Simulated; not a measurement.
# GaAs (F-43m): free strain along [-110] against strain, fitted and tested on a withheld row

System: GaAs (F-43m), 1 Ga and 1 As in the cell. From the study “GaAs (F-43m): modes against uniaxial strain along [110]”.

Method: DFT PBE, scalar-relativistic, plane waves, PAW; PAW set soft_1. Settings shared by all rows: cutoff 420 eV, 12×12×12 k-mesh, Gaussian occupations, smearing width 0.02 eV. Only the zone centre was solved, so an instability at another wavevector cannot show here.

Stress is positive in compression; energies are extrapolated to zero smearing, and E0 is that at rest; the edges not held and the atoms are relaxed in each cell; all runs use 12×12×12 k points and Gaussian smearing of 0.02 eV.

Results; the value marked ? is withheld:

```
strain (%)  free strain along [-110] (%)
        -4                        0.0914
        -3                        0.0643
        -2                             ?
        -1                        0.0187
         0                        0.0000
         1                       -0.0151
         2                       -0.0207
         3                       -0.0218
         4                       -0.0243
```

Q: Fit the rows given and predict the free strain along [-110] at strain = -2 %.

**Law.** A free edge answers a strain in proportion at first, so a cubic holds the ratio and its change. In symbols, y = c0 + c1 x + c2 x² + c3 x³, both in %, with free strain along [-110] in %.

**Fit.** Least squares on 8 rows gives c0 = 3.8078e-4, c1 = -0.015174, c2 = 0.002132 and c3 = 5.1504e-5.

```
strain (%)  computed       fit  computed − fit
        -4    0.0914   0.09189        -0.00049
        -3    0.0643   0.06370         0.00060
        -1    0.0187   0.01764         0.00106
         0    0.0000   0.00038        -0.00038
         1   -0.0151  -0.01261        -0.00249
         2   -0.0207  -0.02103         0.00033
         3   -0.0218  -0.02456         0.00276
         4   -0.0243  -0.02291        -0.00139
```

At zero strain the ratio is −c1 = 0.0152, the Poisson ratio for this pair of directions.

**Prediction.** At strain = -2 % the law predicts 0.03884 %. The computed value is 0.0403 %, 0.00146 above the prediction (3.7 % of it). The row lies between fitted rows, so this is an interpolation. The miss is about equal to the rms residual of the fit, 0.00149.

Measured cost of this study's runs, whether or not they are used above (PBE, GaAs, 2 atoms, k-mesh 12×12×12, cutoff 420 eV), all on 4 threads of Arm Neoverse V1, shared host:

| run | runs | wall time |
| --- | --- | --- |
| cell relaxation | 10 | 4.2 to 25 s each |
| DFPT phonons | 9 | 13 to 58 s each |

[Logs are printed without paths, hosts, clocks, repeated set-up lines and the standing remarks that a program may print on its own settings, such as how far it seeks lower states.]

[Hosts, paths, dates, database ids (printed as entryN), source tags and the programs' standing remarks are cut or masked in the printed files.]
